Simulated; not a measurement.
## AlN (P6_3mc): Na_Al, q = +1

One charge state (+1) of a substitutional impurity in AlN (P6_3mc), run in a cell of 72 host atoms with 1 Al taken out and 1 Na put in.

Program: an electronic-structure code. Level of theory: plane-wave PAW DFT, r2SCAN; relaxation and single points of a defect supercell at fixed charge in a uniform background. Results are calculated unless marked as measured.

### 1. The starting structure

The cell holds 72 atoms: 35 Al, 36 N and 1 Na. Cell: a = 9.320 Å, b = 9.320 Å, c = 9.956 Å, α = 90.0°, β = 90.0°, γ = 120.0°. It derives from AlN (space group P6_3mc). Nearest the centre at fractional (0.444, 0.556, 0.500): Na34 at 0.00 Å, N11 at 1.89 Å, N43 at 1.89 Å, N35 at 1.89 Å, N40 at 1.90 Å, Al9 at 3.07 Å, Al13 at 3.07 Å, Al41 at 3.07 Å. The cell carries charge +1.

Structure file:

```xyz
72
Lattice="9.3196 0.0000 0.0000 -4.6598 8.0710 0.0000 0.0000 0.0000 9.9565" Properties=species:S:1:pos:R:3 pbc="T T T"
Al    1.5533    0.8968    2.4852
Al    0.0000    1.7936    4.9743
N     1.5533    0.8968    4.3848
N     0.0000    1.7936    1.8957
Al    1.5533    0.8968    7.4634
Al    0.0000    1.7936    9.9525
N     1.5533    0.8968    9.3631
N     0.0000    1.7936    6.8739
Al    0.0000    3.5871    2.4852
Al   -1.5533    4.4839    4.9743
N     0.0000    3.5871    4.3848
N    -1.5533    4.4839    1.8957
Al    0.0000    3.5871    7.4634
Al   -1.5533    4.4839    9.9525
N     0.0000    3.5871    9.3631
N    -1.5533    4.4839    6.8739
Al   -1.5533    6.2774    2.4852
Al   -3.1065    7.1742    4.9743
N    -1.5533    6.2774    4.3848
N    -3.1065    7.1742    1.8957
Al   -1.5533    6.2774    7.4634
Al   -3.1065    7.1742    9.9525
N    -1.5533    6.2774    9.3631
N    -3.1065    7.1742    6.8739
Al    4.6598    0.8968    2.4852
Al    3.1065    1.7936    4.9743
N     4.6598    0.8968    4.3848
N     3.1065    1.7936    1.8957
Al    4.6598    0.8968    7.4634
Al    3.1065    1.7936    9.9525
N     4.6598    0.8968    9.3631
N     3.1065    1.7936    6.8739
Al    3.1065    3.5871    2.4852
Na    1.5533    4.4839    4.9743
N     3.1065    3.5871    4.3848
N     1.5533    4.4839    1.8957
Al    3.1065    3.5871    7.4634
Al    1.5533    4.4839    9.9525
N     3.1065    3.5871    9.3631
N     1.5533    4.4839    6.8739
Al    1.5533    6.2774    2.4852
Al    0.0000    7.1742    4.9743
N     1.5533    6.2774    4.3848
N     0.0000    7.1742    1.8957
Al    1.5533    6.2774    7.4634
Al    0.0000    7.1742    9.9525
N     1.5533    6.2774    9.3631
N     0.0000    7.1742    6.8739
Al    7.7663    0.8968    2.4852
Al    6.2130    1.7936    4.9743
N     7.7663    0.8968    4.3848
N     6.2130    1.7936    1.8957
Al    7.7663    0.8968    7.4634
Al    6.2130    1.7936    9.9525
N     7.7663    0.8968    9.3631
N     6.2130    1.7936    6.8739
Al    6.2130    3.5871    2.4852
Al    4.6598    4.4839    4.9743
N     6.2130    3.5871    4.3848
N     4.6598    4.4839    1.8957
Al    6.2130    3.5871    7.4634
Al    4.6598    4.4839    9.9525
N     6.2130    3.5871    9.3631
N     4.6598    4.4839    6.8739
Al    4.6598    6.2774    2.4852
Al    3.1065    7.1742    4.9743
N     4.6598    6.2774    4.3848
N     3.1065    7.1742    1.8957
Al    4.6598    6.2774    7.4634
Al    3.1065    7.1742    9.9525
N     4.6598    6.2774    9.3631
N     3.1065    7.1742    6.8739
```

The host's dielectric constants go in as inputs: (4.49, 4.49, 4.72) for the electrons alone, (8.15, 8.15, 9.65) with the ions, computed on the host (DFPT, PBEsol, on the r2SCAN cell), and a cell off the functional's own equilibrium shifts the ionic part.

The cell's shortest repeat is 9.3 Å.

The run is spin-polarised, with the moment locked to 3 μB.

### 2. Relaxation, r2SCAN

Random displacements of about 0.05 Å break the site symmetry at the start, so that the relaxation can reach a distorted minimum if there is one. Forces are taken at one point at (¼, ¼, ¼). The cell holds 1 electron fewer than the neutral one, with a uniform background that keeps it neutral on the whole. The moment is locked at 3 μB to get this spin state; other moments, where tried, are runs of their own.

File qp1_M3.relax/input.yaml:

```yaml
crystal:
  lattice:
    - [9.31956554, 9.0e-08, 0.0]
    - [-4.65978284, 8.07098046, 0.0]
    - [0.0, 0.0, 9.95647772]
  atoms:
    - { symbol: Al, position: [0.22222222, 0.11111111, 0.24960167] }
    - { symbol: Al, position: [0.11111111, 0.22222222, 0.49960167] }
    - { symbol: "N", position: [0.22222222, 0.11111111, 0.44039833] }
    - { symbol: "N", position: [0.11111111, 0.22222222, 0.19039833] }
    - { symbol: Al, position: [0.22222222, 0.11111111, 0.74960167] }
    - { symbol: Al, position: [0.11111111, 0.22222222, 0.99960167] }
    - { symbol: "N", position: [0.22222222, 0.11111111, 0.94039833] }
    - { symbol: "N", position: [0.11111111, 0.22222222, 0.69039833] }
    - { symbol: Al, position: [0.22222222, 0.44444444, 0.24960167] }
    - { symbol: Al, position: [0.11111111, 0.55555556, 0.49960167] }
    - { symbol: "N", position: [0.22222222, 0.44444444, 0.44039833] }
    - { symbol: "N", position: [0.11111111, 0.55555556, 0.19039833] }
    - { symbol: Al, position: [0.22222222, 0.44444444, 0.74960167] }
    - { symbol: Al, position: [0.11111111, 0.55555556, 0.99960167] }
    - { symbol: "N", position: [0.22222222, 0.44444444, 0.94039833] }
    - { symbol: "N", position: [0.11111111, 0.55555556, 0.69039833] }
    - { symbol: Al, position: [0.22222222, 0.77777778, 0.24960167] }
    - { symbol: Al, position: [0.11111111, 0.88888889, 0.49960167] }
    - { symbol: "N", position: [0.22222222, 0.77777778, 0.44039833] }
    - { symbol: "N", position: [0.11111111, 0.88888889, 0.19039833] }
    - { symbol: Al, position: [0.22222222, 0.77777778, 0.74960167] }
    - { symbol: Al, position: [0.11111111, 0.88888889, 0.99960167] }
    - { symbol: "N", position: [0.22222222, 0.77777778, 0.94039833] }
    - { symbol: "N", position: [0.11111111, 0.88888889, 0.69039833] }
    - { symbol: Al, position: [0.55555556, 0.11111111, 0.24960167] }
    - { symbol: Al, position: [0.44444444, 0.22222222, 0.49960167] }
    - { symbol: "N", position: [0.55555556, 0.11111111, 0.44039833] }
    - { symbol: "N", position: [0.44444444, 0.22222222, 0.19039833] }
    - { symbol: Al, position: [0.55555556, 0.11111111, 0.74960167] }
    - { symbol: Al, position: [0.44444444, 0.22222222, 0.99960167] }
    - { symbol: "N", position: [0.55555556, 0.11111111, 0.94039833] }
    - { symbol: "N", position: [0.44444444, 0.22222222, 0.69039833] }
    - { symbol: Al, position: [0.55555556, 0.44444444, 0.24960167] }
    - { symbol: Na, position: [0.44444444, 0.55555556, 0.49960167] }
    - { symbol: "N", position: [0.55555556, 0.44444444, 0.44039833] }
    - { symbol: "N", position: [0.44444444, 0.55555556, 0.19039833] }
    - { symbol: Al, position: [0.55555556, 0.44444444, 0.74960167] }
    - { symbol: Al, position: [0.44444444, 0.55555556, 0.99960167] }
    - { symbol: "N", position: [0.55555556, 0.44444444, 0.94039833] }
    - { symbol: "N", position: [0.44444444, 0.55555556, 0.69039833] }
    - { symbol: Al, position: [0.55555556, 0.77777778, 0.24960167] }
    - { symbol: Al, position: [0.44444444, 0.88888889, 0.49960167] }
    - { symbol: "N", position: [0.55555556, 0.77777778, 0.44039833] }
    - { symbol: "N", position: [0.44444444, 0.88888889, 0.19039833] }
    - { symbol: Al, position: [0.55555556, 0.77777778, 0.74960167] }
    - { symbol: Al, position: [0.44444444, 0.88888889, 0.99960167] }
    - { symbol: "N", position: [0.55555556, 0.77777778, 0.94039833] }
    - { symbol: "N", position: [0.44444444, 0.88888889, 0.69039833] }
    - { symbol: Al, position: [0.88888889, 0.11111111, 0.24960167] }
    - { symbol: Al, position: [0.77777778, 0.22222222, 0.49960167] }
    - { symbol: "N", position: [0.88888889, 0.11111111, 0.44039833] }
    - { symbol: "N", position: [0.77777778, 0.22222222, 0.19039833] }
    - { symbol: Al, position: [0.88888889, 0.11111111, 0.74960167] }
    - { symbol: Al, position: [0.77777778, 0.22222222, 0.99960167] }
    - { symbol: "N", position: [0.88888889, 0.11111111, 0.94039833] }
    - { symbol: "N", position: [0.77777778, 0.22222222, 0.69039833] }
    - { symbol: Al, position: [0.88888889, 0.44444444, 0.24960167] }
    - { symbol: Al, position: [0.77777778, 0.55555556, 0.49960167] }
    - { symbol: "N", position: [0.88888889, 0.44444444, 0.44039833] }
    - { symbol: "N", position: [0.77777778, 0.55555556, 0.19039833] }
    - { symbol: Al, position: [0.88888889, 0.44444444, 0.74960167] }
    - { symbol: Al, position: [0.77777778, 0.55555556, 0.99960167] }
    - { symbol: "N", position: [0.88888889, 0.44444444, 0.94039833] }
    - { symbol: "N", position: [0.77777778, 0.55555556, 0.69039833] }
    - { symbol: Al, position: [0.88888889, 0.77777778, 0.24960167] }
    - { symbol: Al, position: [0.77777778, 0.88888889, 0.49960167] }
    - { symbol: "N", position: [0.88888889, 0.77777778, 0.44039833] }
    - { symbol: "N", position: [0.77777778, 0.88888889, 0.19039833] }
    - { symbol: Al, position: [0.88888889, 0.77777778, 0.74960167] }
    - { symbol: Al, position: [0.77777778, 0.88888889, 0.99960167] }
    - { symbol: "N", position: [0.88888889, 0.77777778, 0.94039833] }
    - { symbol: "N", position: [0.77777778, 0.88888889, 0.69039833] }
  host:
    repeats: [3, 3, 2]
    atoms:
      - { symbol: Al, position: [0.66666667, 0.33333333, 0.49920333] }
      - { symbol: Al, position: [0.33333333, 0.66666667, 0.99920333] }
      - { symbol: "N", position: [0.66666667, 0.33333333, 0.88079667] }
      - { symbol: "N", position: [0.33333333, 0.66666667, 0.38079667] }
total_charge: 1
basis:
  ecutwfc: 500
  xc_grid: 2
hamiltonian:
  xc: r2scan
  pseudopotentials: { kind: paw, paw: { folder: soft_1 } }
kpoints:
  mp_grid: { grid: [1, 1, 1], shift: [0.25, 0.25, 0.25] }
magnetization:
  spin_polarized: true
  initial_magnetization: 3
  spin_locking: { lock_magnetization: hard }
scf:
  occupations: { method: fixed }
  max_iter: 60
output:
  forces: true
  charged_corrections:
    epsilon: [4.49, 4.49, 4.72]
    static_epsilon: [8.15, 8.15, 9.65]
    defect_position: [0.444444, 0.555556, 0.499602]
relax:
  f_tol: 0.02
  max_steps: 80
  random_displacement: { amplitude: 0.05, seed: 2943 }
checkpoint:
  write: "../qp1_M3.relax.run"
  compress: false
  write_wavefunctions: true
  write_every: 100000
```

On the command line:

```sh
dft run input.yaml --threads 4 --pin off --max-ram 15073MiB --backend cpu --events-out ev --progress --plain --runs-dir out
```

Numbers of over 12 decimals in the logs are rounded to 6 here.

What it wrote:

```text
[... repeated set-up lines and file paths are left out, and long positions are rounded to six places ...]
Warning: This run holds its total moment fixed (magnetization.spin_locking.lock_magnetization: hard) and mixes its density by anderson or broyden (scf.mixing.algorithm, typed or taken by auto). [...]
Engine: dft, aarch64-unknown-linux-gnu
Pseudopotentials: kind: paw
Pseudopotential: Al, paw, valence charge 3, recommended cutoff 500 eV (meta_gga), soft_1/Al.paw
Pseudopotential: N, paw, valence charge 5, recommended cutoff 500 eV (meta_gga), soft_1/N.paw
Pseudopotential: Na, paw, valence charge 9, recommended cutoff 500 eV (meta_gga), soft_1/Na.paw
Functional definition: r2SCAN
  parameter k0 = 0.174
  parameter k1 = 0.065
  parameter a1 = 4.9479
  exchange = r2scan_x(k0 = k0, k1 = k1, a1 = a1)
  correlation = r2scan_c
Crystal: 72 atoms, lattice volume = 748.907 Å³
Basis set: ecut = 500 eV, 18913 PW (Γ), exchange–correlation on 144×144×150 points (8 copies of the dense FFT grid, shifted against one another)
Bands: 220, of which v1, the nominal top of the filled ones, is band 147 counted from 1 (146 counted from 0)
Symmetry: 1 space group operations
k-points: 1
Non-local potential: Al, projectors of the file, l = 0: 2, l = 1: 2, l = 2: 1
Non-local potential: N, projectors of the file, l = 0: 2, l = 1: 2, l = 2: 1
Non-local potential: Na, projectors of the file, l = 0: 3, l = 1: 2, l = 2: 1
PAW form: soft (Blöchl's): semilocal exchange-correlation on the pseudo side does not see the compensation charge
PAW frozen core: Al, regenerated for the run's functional (the file was generated under x = pbe(κ = 0.804, μ = 0.219515), c = pbe(β = 0.066725))
PAW frozen core: N, regenerated for the run's functional (the file was generated under x = pbe(κ = 0.804, μ = 0.219515), c = pbe(β = 0.066725))
PAW frozen core: Na, regenerated for the run's functional (the file was generated under x = pbe(κ = 0.804, μ = 0.219515), c = pbe(β = 0.066725))
PAW one-centre angular grid: Al, 302 points (default); XC on 160 Gauss nodes
PAW one-centre angular grid: N, 302 points (default); XC on 160 Gauss nodes
PAW one-centre angular grid: Na, 302 points (default); XC on 317 of its mesh's 2451 points in the sphere
Initial density: superposition of atomic densities (chi_scale 0.1, normalization cell, long waves kept (reshape's long-wave potential 0.24 eV rms))
Starting moments: Σ|m| = 3 μB on 72 of 72 sites
Initial wavefunctions: pseudopotential atomic-orbital guess
Functional: x = r2scan, c = r2scan; τ floored in thin density (d = 2e-4 eV/Å³)
SCF iter   1: F=—  HF=-34409.466183 eV  |F-HF|=—  |Δ(HF+E_count)|=         —  Δρ=7.00e-2 (↑7.00e-2 ↓6.73e-2)  dr2=1.85e2  dr2_τ=4.78e0  dr2_m=2.30e-1  M=3.000 μB ∫|m|=3.004 μB  β_m=1.20  ethr=3.10e-3  ⟨swp⟩=6.0  Hψ=1498  notcnv=0  defer=132
preconditioner: auto → Resta (q_TF=auto, 2.333 Å⁻¹)  ε∞=3.3  [insulator: Δε(μ)=0.056 eV  Ē_g=15.041 eV  n_scr=156 (ndim 8)  ℏωp=22.9 eV  f_vac=0.000  ε∞_Penn≈3.3]
spin=Collinear: Resta preconditioning applied to the charge; magnetization (m = ρ↑ − ρ↓) channel mixes plain (no charge-response kernel on spin).
SCF iter   2: F=—  HF=-34373.435791 eV  |F-HF|=—  |Δ(HF+E_count)|=    3.60e1  Δρ=3.89e-2 (↑3.58e-2 ↓3.89e-2)  dr2=4.76e1  dr2_τ=5.23e-1  dr2_m=7.12e-1  M=3.000 μB ∫|m|=3.490 μB  β_m=1.20  ethr=3.10e-3  ⟨swp⟩=3.0  Hψ=767  notcnv=0  defer=141  κ⁻¹=1.0e0(r=1)
SCF iter   3: F=—  HF=-34368.898950 eV  |F-HF|=—  |Δ(HF+E_count)|=    4.54e0  Δρ=2.06e-2 (↑2.01e-2 ↓2.06e-2)  dr2=1.02e1  dr2_τ=1.05e-1  dr2_m=1.14e-1  M=3.000 μB ∫|m|=3.544 μB  β_m=1.20  ethr=3.10e-3  ⟨swp⟩=3.0  Hψ=620  notcnv=0  defer=137  κ⁻¹=1.1e-1(r=2)
SCF iter   4: F=—  HF=-34369.568769 eV  |F-HF|=—  |Δ(HF+E_count)|=   6.70e-1  Δρ=1.32e-2 (↑1.32e-2 ↓1.30e-2)  dr2=2.91e0  dr2_τ=4.59e-2  dr2_m=2.65e-2  M=3.000 μB ∫|m|=3.389 μB  β_m=1.20  ethr=3.10e-3  ⟨swp⟩=3.0  Hψ=757  notcnv=0  defer=141  κ⁻¹=2.5e-2(r=3)
SCF iter   5: F=—  HF=-34369.881754 eV  |F-HF|=—  |Δ(HF+E_count)|=   3.13e-1  Δρ=8.02e-3 (↑7.75e-3 ↓8.02e-3)  dr2=1.04e0  dr2_τ=1.68e-2  dr2_m=1.56e-2  M=3.000 μB ∫|m|=3.378 μB  β_m=1.20  ethr=9.95e-4  ⟨swp⟩=2.0  Hψ=312  notcnv=0  defer=142  κ⁻¹=5.7e-3(r=4)
SCF iter   6: F=—  HF=-34369.984399 eV  |F-HF|=—  |Δ(HF+E_count)|=   1.03e-1  Δρ=4.60e-3 (↑3.76e-3 ↓4.60e-3)  dr2=4.02e-1  dr2_τ=4.42e-3  dr2_m=9.02e-3  M=3.000 μB ∫|m|=3.392 μB  β_m=1.20  ethr=3.54e-4  ⟨swp⟩=2.0  Hψ=559  notcnv=0  defer=143  κ⁻¹=1.0e-3(r=5)
SCF iter   7: F=—  HF=-34369.978106 eV  |F-HF|=—  |Δ(HF+E_count)|=   6.29e-3  Δρ=2.40e-3 (↑2.24e-3 ↓2.40e-3)  dr2=8.16e-2  dr2_τ=2.75e-3  dr2_m=5.49e-3  M=3.000 μB ∫|m|=3.377 μB  β_m=1.20  ethr=1.37e-4  ⟨swp⟩=2.5  Hψ=564  notcnv=0  defer=143  κ⁻¹=8.1e-4(r=6)
SCF iter   8: F=—  HF=-34370.001867 eV  |F-HF|=—  |Δ(HF+E_count)|=   2.38e-2  Δρ=1.78e-3 (↑7.13e-4 ↓1.78e-3)  dr2=4.85e-2  dr2_τ=9.06e-4  dr2_m=5.24e-3  M=3.000 μB ∫|m|=3.380 μB  β_m=1.20  ethr=2.78e-5  ⟨swp⟩=2.5  Hψ=566  notcnv=0  defer=143  κ⁻¹=1.5e-4(r=7)
SCF iter   9: F=—  HF=-34370.001979 eV  |F-HF|=—  |Δ(HF+E_count)|=   1.13e-4  Δρ=6.30e-4 (↑5.10e-4 ↓6.30e-4)  dr2=7.52e-3  dr2_τ=1.33e-4  dr2_m=3.72e-4  M=3.000 μB ∫|m|=3.376 μB  β_m=1.20  ethr=1.65e-5  ⟨swp⟩=2.5  Hψ=567  notcnv=0  defer=143  κ⁻¹=2.2e-5(r=8)
[...]
relax step   6: F+E_penalty+E_count = -34374.43378089 eV  Δ(F+E_penalty+E_count) = -9.346e-3 eV  max|allowed force component| = 1.799e-2 eV/Å  Δτ_max = 0.0208 Å  (12 SCF iters, accepted)
NSCF: frozen V_eff on 1 k-points
the band table was solved once a step of the walk had ended and its energy, with any forces and stress, was formed, with the checks that follow a solve (2389 applications of the Hamiltonian). They found nothing against the state; [...]
iter 1 solved again at ethr=1.06e-11 eV; its pass at ethr=3.10e-3 eV (dr2=3.11e-8 eV) is discarded
SCF iter   1: F=—  HF=-34374.433781 eV  |F-HF|=—  |Δ(HF+E_count)|=         —  Δρ=1.35e-6 (↑1.15e-6 ↓1.35e-6)  dr2=3.09e-8  dr2_τ=5.13e-10  dr2_m=9.47e-10  M=3.000 μB ∫|m|=3.349 μB  β_m=1.20  ethr=1.06e-11  ⟨swp⟩=1.0  Hψ=1220  notcnv=0
SCF iter   2: F=-34374.433781 eV  HF=-34374.433781 eV  |F-HF|=3.83e-9  |Δ(HF+E_count)|=   8.50e-9  Δρ=9.67e-7 (↑8.72e-7 ↓9.67e-7)  dr2=1.94e-8  dr2_τ=1.89e-10  dr2_m=1.67e-10  M=3.000 μB ∫|m|=3.349 μB  ethr=1.05e-11  ⟨swp⟩=2.5  Hψ=742  notcnv=0
SCF 7 converged in 2 iterations: F = -34374.433781 eV  dr2 = 1.94e-8
NSCF: frozen V_eff on 1 k-points
the band table was solved once a step of the walk had ended and its energy, with any forces and stress, was formed, with the checks that follow a solve (1564 applications of the Hamiltonian). They found nothing against the state; [...]
SCF converged after 2 iterations
Stability not checked: this state was not tested for a lower state beside it, because the mixer in use, unlike msr1, does not test its closes by its own steps (another_mixer; see scf.mixing.algorithm and scf.lower_state_search)
Magnetization: 3.0000 μB (148.0000 up, 145.0000 down)
Absolute magnetization: 3.3544 μB (∫|ρ↑−ρ↓|, with the PAW one-centre terms)
Spin contamination: 0.0254 ħ² per cell (⟨S²⟩ above its minimum at these occupations)
Per-site moments (μB) at R_I (Å): [(-3.3754751562861766e-5, 0.776513), (-0.000750209, 0.769440), (0.00654736, 0.772300), [... 69 left out ...]
Free energy (F): -34374.433781 eV
Harris-Foulkes:  -34374.433781 eV  (|F-HF|=3.83e-9)
Internal energy: -34374.433781 eV  (E = F + TS)
E sigma→0 (E₀):  -34374.433781 eV
Fermi energy:    6.929338 (↑ 6.580324, ↓ 6.929338) eV
--- Per-component energies (eV) ---
  E_band       = 196.996035
  E_kinetic    = 5756.823392
  E_local      = -9033.392574  (includes V_loc(G=0)·N_el)
  E_nonlocal   = 1845.984162
  E_hartree    = 3321.731198
  E_xc         = -3456.324030
  E_vxc        = -4249.717802  (∫ρ·V_xc dr)
  E_paw        = -21602.561498  (= ΣΔE_a)
  E_vpaw       = -994.754451  (= ΣTr[D̂ρ^β])
  E_aug_tail   = 0.000271  (compensation charges beyond the density's cutoff)
  E_vtau       = 228.590379  (kinetic-family band-sum trace: ∫τ·v_τ [+ j·A + Jᵃ·Aᵃ] dr)
  E_ewald      = -11203.500317
  E_core_change = -3.194384  (= ΣΔE_core)
  E_smearing   = -0.000000  (= −TS)
  E_closure    = -0.000000  (closes the sum)
  E_deformation_potential = 17.214744  (in the stress; not in F)
  Σ components = -34374.433781   (vs F -34374.433781, Δ=0.00e0)
--- Forces (eV/Å), atoms counted from 1 ---
  atom   1  Al     0.00057690    -0.00073788     0.00430872
  atom   2  Al     0.00346496    -0.00338658     0.00346072
  [... 6 atoms left out ...]
  atom   9  Al     0.00383496     0.00147051    -0.00322628
  [... 1 atom left out ...]
  atom  11  N      0.00368721     0.00237031     0.00412525
  [... 1 atom left out ...]
  atom  13  Al    -0.00703738    -0.00501189    -0.00000960
  [... 20 atoms left out ...]
  atom  34  Na    -0.00067504     0.00637671     0.00708535
  atom  35  N     -0.01013013     0.00419859     0.00731621
  [... 1 atom left out ...]
  atom  37  Al     0.00693339    -0.00513490    -0.00150970
  [... 2 atoms left out ...]
  atom  40  N     -0.00048317    -0.00269298     0.01078264
  atom  41  Al    -0.00121963    -0.00282400    -0.00400900
  [... 1 atom left out ...]
  atom  43  N     -0.00128347    -0.00333323     0.00006139
  [... 1 atom left out ...]
  atom  45  Al    -0.00042068     0.00909430     0.00189305
  [... 27 atoms left out ...]
  max |Σ_I F_I| component: 2.97e-2 eV/Å
--- Charged-cell corrections in eV (Makov–Payne, q = +1.000 e, ε = [8.150, 8.150, 9.650]) ---
  F (periodic)     = -34374.433781  (uncorrected; the corrections below are reported, never added to it)
  E_corr1          = +0.262777  (monopole, q²α_M/2ε̄L, of the cell on which ε is isotropic)
  F Makov-Payne    = -34374.171003  (F + E_corr1; no measured alignment; for a localised charge, not one spread in a band: unchecked)
  no potential alignment in this run, which stands beside a crystal: run the host's input off dft write-host-input, and read the two finished runs by dft place-levels (neither reads a slab, a wire or a sheet, whose cell leaves a vacuum)
--- Band table (eV) ---
  k-point 0 ↑: bands = ["-45.1827", "-15.7222", "-15.6953", "-15.6623", [... 212 left out ...] "17.9141", "17.9733", "18.0494", "18.2493"]
  k-point 0 ↓: bands = ["-45.1359", "-15.6482", "-15.6244", "-15.6039", [... 212 left out ...] "17.9859", "18.0419", "18.1024", "18.2959"]
--- Relaxed structure (6 steps of the walk, 5 accepted, 0 SCFs on fresh bases) ---
  F+E_penalty+E_count = -34374.43378089 eV   max|allowed force component| = 1.799e-2 eV/Å
  atoms:
    - { symbol: Al, position: [0.222111, 0.110791, 0.248197] }
    - { symbol: Al, position: [0.106197, 0.214587, 0.501211] }
    [... 6 atoms left out ...]
    - { symbol: Al, position: [0.218509, 0.442556, 0.240456] }
    [... 1 atom left out ...]
    - { symbol: N, position: [0.184633, 0.426301, 0.429048] }
    [... 1 atom left out ...]
    - { symbol: Al, position: [0.217407, 0.441826, 0.752730] }
    [... 20 atoms left out ...]
    - { symbol: Na, position: [0.441894, 0.556962, 0.491333] }
    - { symbol: N, position: [0.570986, 0.428607, 0.431262] }
    [... 1 atom left out ...]
    - { symbol: Al, position: [0.557714, 0.441913, 0.752371] }
    [... 2 atoms left out ...]
    - { symbol: N, position: [0.444372, 0.555038, 0.714804] }
    - { symbol: Al, position: [0.557391, 0.781605, 0.240838] }
    [... 1 atom left out ...]
    - { symbol: N, position: [0.573045, 0.814330, 0.429261] }
    [... 1 atom left out ...]
    - { symbol: Al, position: [0.557754, 0.782138, 0.752938] }
    [... 27 atoms left out ...]
```

It took 4 min on 4 threads of Arm Neoverse V1, shared host; peak memory 2.7 GiB; 16 min of CPU time.

(Part 1 of 2 ends here.)

[Logs are printed without paths, hosts, clocks, repeated set-up lines and the standing remarks that a program may print on its own settings, such as how far it seeks lower states.]

[Hosts, paths, dates, database ids (printed as entryN), source tags and the programs' standing remarks are cut or masked in the printed files.]

[A defect's name tells the site on which it was built; relaxed atoms can leave that site.]

[For some hosts the program warned that the k-mesh of the response run may be too coarse for force constants and the static dielectric constant; such warnings are not shown here.]
